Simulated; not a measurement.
# CoPtO2 (R-3m): coupling and resistivity by level of theory

Aim: compare λ and ρ(T) of CoPtO2 (R-3m) across functionals, potentials and cells. The first relaxation steps of the session are not shown, so no cell shown is the starting entry, unless a step says so.

Main program and level: unnamed code; DFT PBE, scalar-relativistic, plane waves, PAW; PAW set soft_1, in the first sound run; inputs show where later runs differ.

The experiments to compare with:

For PtCoO2 (single crystal microstructured by focused ion beam), “Nearly-free electrons in a 5d delafossite oxide metal” (2015, arxiv:1510.02439) gives, by four-probe a.c. transport: in-plane resistivity at 300 K (in-plane resistivity at room temperature) 2.1 μΩ cm.

## (1) The cell after earlier relaxation steps

It takes space group R-3m (No. 166, trigonal). The conventional cell has a = 2.853 Å, b = 2.853 Å, c = 17.923 Å, α = 90.00°, β = 90.00°, γ = 120.00°. Nearest to Co lie 6 O at 1.91 Å. Nearest to Pt lie 2 O at 2.01 Å. Nearest to O lie 3 Co at 1.91 Å and 1 Pt at 2.01 Å. Farther neighbours and most contacts between anions are not listed.

## (2) Tight relaxation

Phonons are second derivatives about the minimum, so the remaining forces must be small: the thresholds are tightened. Earlier relaxation steps are not shown.

Contents of input.yaml:

```yaml
crystal:
  lattice:
    - [1.4265136375, 0.8235980326, 5.9743960499]
    - [-1.4265136375, 0.8235980326, 5.9743960499]
    - [0.0, -1.6471960652, 5.9743960499]
  atoms:
    - { symbol: Co, position: [0.5, 0.5, 0.5] }
    - { symbol: Pt, position: [0.0, 0.0, 0.0] }
    - { symbol: O, position: [0.8876522111, 0.8876522111, 0.8876522111] }
    - { symbol: O, position: [0.1123477889, 0.1123477889, 0.1123477889] }
kpoints:
  mp_grid: { grid: [12, 12, 12] }
hamiltonian:
  xc: pbe
  pseudopotentials: { kind: paw, paw: { folder: soft_1 } }
scf:
  occupations: { method: methfessel_paxton, width: 0.2 }
output:
  forces: true
  stress: true
  eigenvalues: true
relax:
  adjacent_minimum: "off"
  f_tol: 0.001
  max_steps: 60
  cell: { stress_tol: 0.01 }
```

Run with:

```console
dft run input.yaml --threads 16 --pin off --max-ram 92160MiB --backend cuda --events-out ev --progress --plain --runs-dir out --max-vram 78GiB
```

Numbers of over 12 decimals in the logs are rounded to 6 here.

The program printed:

```text
[the first part of the log is left out]
  E_vpaw       = -956.333326  (= ΣTr[D̂ρ^β])
  E_aug_tail   = 0.002655  (compensation charges beyond the density's cutoff)
  E_ewald      = -5667.621234
  E_smearing   = -0.001752  (= −TS)
  E_closure    = -0.000000  (closes the sum)
  Σ components = -18784.121422   (vs F -18784.121422, Δ=0.00e0)
--- Forces (eV/Å), atoms counted from 1 ---
  atom   1  Co     0.00000000     0.00000000    -0.00000000
  atom   2  Pt     0.00000000     0.00000000    -0.00000000
  atom   3  O      0.00000000    -0.00000000     0.00011817
  atom   4  O      0.00000000     0.00000000    -0.00011817
  max |Σ_I F_I| component: 1.36e-20 eV/Å
--- Stress (GPa, compression-positive) ---
        0.007270       0.000000      -0.000000
        0.000000       0.007270       0.000000
       -0.000000       0.000000      -0.005465
  P = ⅓ Tr σ = 0.0030 GPa (0.030 kbar)
--- Band table (eV; the first three rows and the last of 189) ---
  k-point 0: bands = ["-82.7367", "-79.6739", "-42.9676", "-42.9676", "-42.9265", "-37.2528", "-36.5672", "-36.5672", "-5.4406", "-3.5833", "6.5178", "9.1043", "9.5783", "9.5783", "11.4890", "12.6993", "12.6993", "12.8738", "12.8738", "14.0882", "14.0882", "14.3942", "14.3942", "14.5124", "17.7863", "17.7863", "18.6050", "21.4489", "24.7225"]
  k-point 1: bands = ["-82.7357", "-79.6735", "-42.9722", "-42.9687", "-42.9258", "-37.2508", "-36.5846", "-36.5716", "-5.3630", "-3.5774", "6.6190", "9.2918", "9.3543", "9.6156", "11.6812", "12.2741", "12.4669", "12.7931", "13.0540", "14.0001", "14.1178", "14.3774", "14.5337", "14.5516", "17.6285", "17.7237", "18.7218", "21.8552", "24.9127"]
  k-point 2: bands = ["-82.7332", "-79.6723", "-42.9848", "-42.9717", "-42.9238", "-37.2452", "-36.6320", "-36.5834", "-5.1432", "-3.5638", "6.8932", "8.9175", "9.7184", "9.7621", "11.4124", "11.9564", "12.0260", "12.6196", "13.5179", "13.6224", "14.1150", "14.4058", "14.6963", "14.8463", "17.2879", "17.5660", "18.9700", "22.8490", "25.4473"]
  k-point 188: bands = ["-82.7367", "-79.6739", "-42.9676", "-42.9676", "-42.9265", "-37.2529", "-36.5672", "-36.5672", "-5.2080", "-3.9478", "8.1151", "8.7816", "9.5168", "9.7169", "9.7169", "12.0324", "12.0324", "12.8820", "12.8820", "14.1786", "14.1786", "15.1251", "15.2115", "15.2115", "17.3784", "17.3784", "19.8476", "20.3892", "24.5869"]
--- Relaxed structure (3 steps of the walk, 3 accepted, 1 SCFs on fresh bases) ---
  F+E_penalty+E_count = -18784.12142179 eV   max|allowed force component| = 1.182e-4 eV/Å   (the final SCF, on the basis selected at the relaxed cell)
  cell:  # Å, volume = 42.1162 Å³
    - [1.426700, 0.823705, 5.973014]
    - [-1.426700, 0.823705, 5.973014]
    - [0, -1.647411, 5.973014]
  atoms:
    - { symbol: Co, position: [0.500000, 0.500000, 0.500000] }
    - { symbol: Pt, position: [0, 0, 0] }
    - { symbol: O, position: [0.887648, 0.887648, 0.887648] }
    - { symbol: O, position: [0.112352, 0.112352, 0.112352] }
```

Run time: 8 s. Hardware: 1 × NVIDIA GB200 with 16 threads of Arm Neoverse V2, shared host; peak memory 1.1 GiB; 36 s of CPU time.

This run has no spin polarisation although its electron count is odd.

Little changed from the start: no atom moved by 0.005 Å and no cell edge by 0.1 %.

This step gave:

```
pressure          : 0.003025 GPa
volume per atom   : 10.53 Å³/atom
metallic on mesh  : yes
gap on the k-mesh : 0 eV
```

The largest force is now 1.2e-4 eV/Å and the largest stress component 0.0073 GPa.

## (3) Tight relaxation (LDA, PAW)

The cell is relaxed at this level, with tight thresholds.

This step: DFT LDA, scalar-relativistic, plane waves, PAW; PAW set soft_1.

Edit input.yaml of step 2 so:

```diff
@@ -13,4 +13,4 @@
 hamiltonian:
-  xc: pbe
-  pseudopotentials: { kind: paw, paw: { folder: soft_1 } }
+  xc: lda
+  pseudopotentials: { kind: paw, paw: { folder: soft_1 }, xc_functional: pbe }
 scf:
```

The program printed:

```text
[the first part of the log is left out]
  E_aug_tail   = 0.002702  (compensation charges beyond the density's cutoff)
  E_ewald      = -5800.792647
  E_core_change = 1.076002  (= ΣΔE_core)
  E_smearing   = 0.000296  (= −TS)
  E_closure    = 0.000000  (closes the sum)
  Σ components = -18418.291570   (vs F -18418.291570, Δ=0.00e0)
--- Forces (eV/Å), atoms counted from 1 ---
  atom   1  Co     0.00000000     0.00000000     0.00000000
  atom   2  Pt     0.00000000     0.00000000     0.00000000
  atom   3  O     -0.00000000    -0.00000000    -0.00036873
  atom   4  O      0.00000000     0.00000000     0.00036873
  max |Σ_I F_I| component: 1.26e-29 eV/Å
--- Stress (GPa, compression-positive) ---
       -0.004582       0.000000       0.000000
        0.000000      -0.004582       0.000000
        0.000000       0.000000       0.000200
  P = ⅓ Tr σ = -0.0030 GPa (-0.030 kbar)
--- Band table (eV; the first three rows and the last of 189) ---
[...]
--- Relaxed structure (8 steps of the walk, 8 accepted, 2 SCFs on fresh bases) ---
[...]
cell:  # Å, volume = 39.2463 Å³
    - [1.390455, 0.802780, 5.859951647907]
    - [-1.390455, 0.802780, 5.859951647907]
    - [0, -1.605559, 5.859951647907]
  atoms:
    - { symbol: Co, position: [0.5, 0.5, 0.5] }
    - { symbol: Pt, position: [0, 0, 0] }
    - { symbol: O, position: [0.887660, 0.887660, 0.887660] }
    - { symbol: O, position: [0.112340, 0.112340, 0.112340] }
```

The job ended after 19 s (1 × NVIDIA GB200 with 16 threads; peak memory 1.1 GiB).

Relaxation path:

```
step  energy less that of the first step (eV)  largest force component (eV/Å)  pressure (GPa)  volume (Å³)
   1                                   0.0000                          0.1935          -17.45        42.11
   2                                  -0.1537                          0.4677           -4.89        39.90
   3                                  -0.1722                          0.1949            0.09        39.24
   4                                  -0.1736                          0.0021            0.00        39.28
   5                                  -0.1736                          0.0011            0.00        39.29
   6                                  -0.1736                          0.0003            0.00        39.29
   7                                  -0.1658                          0.0002           -0.33        39.29
   8                                  -0.1660                          0.0020            0.00        39.25
   9                                  -0.1660                          0.0003            0.00        39.25
  10                                  -0.1658                          0.0004            0.00        39.25
```

The log counts 2 steps on a newly chosen plane-wave basis, not all of them marked here; energy and pressure can jump at such steps.

```
conventional cell, symmetrised  before   after  change
                         a (Å)   2.853   2.781  -2.5 %
                         b (Å)   2.853   2.781  -2.5 %
                         c (Å)  17.923  17.580  -1.9 %
              volume (Å³/atom)   10.53    9.81  -6.8 %
```

The relaxed structure:

```xyz
4
Lattice="1.3905 0.8028 5.8600 -1.3905 0.8028 5.8600 0.0000 -1.6056 5.8600" Properties=species:S:1:pos:R:3 pbc="T T T"
Co    0.0000    0.0000    8.7899
Pt    0.0000    0.0000    0.0000
O     0.0000    0.0000   15.6049
O     0.0000    0.0000    1.9749
```

Numbers from this step:

```
pressure        : -0.002988 GPa
volume per atom : 9.812 Å³/atom
```

The largest force is now 3.7e-4 eV/Å and the largest stress component 0.0046 GPa, small enough for phonons.

[end of part 1 of 5]

[Logs are printed without paths, hosts, clocks, repeated set-up lines and the standing remarks that a program may print on its own settings, such as how far it seeks lower states.]

[Hosts, paths, dates, database ids (printed as entryN), source tags and the programs' standing remarks are cut or masked in the printed files.]
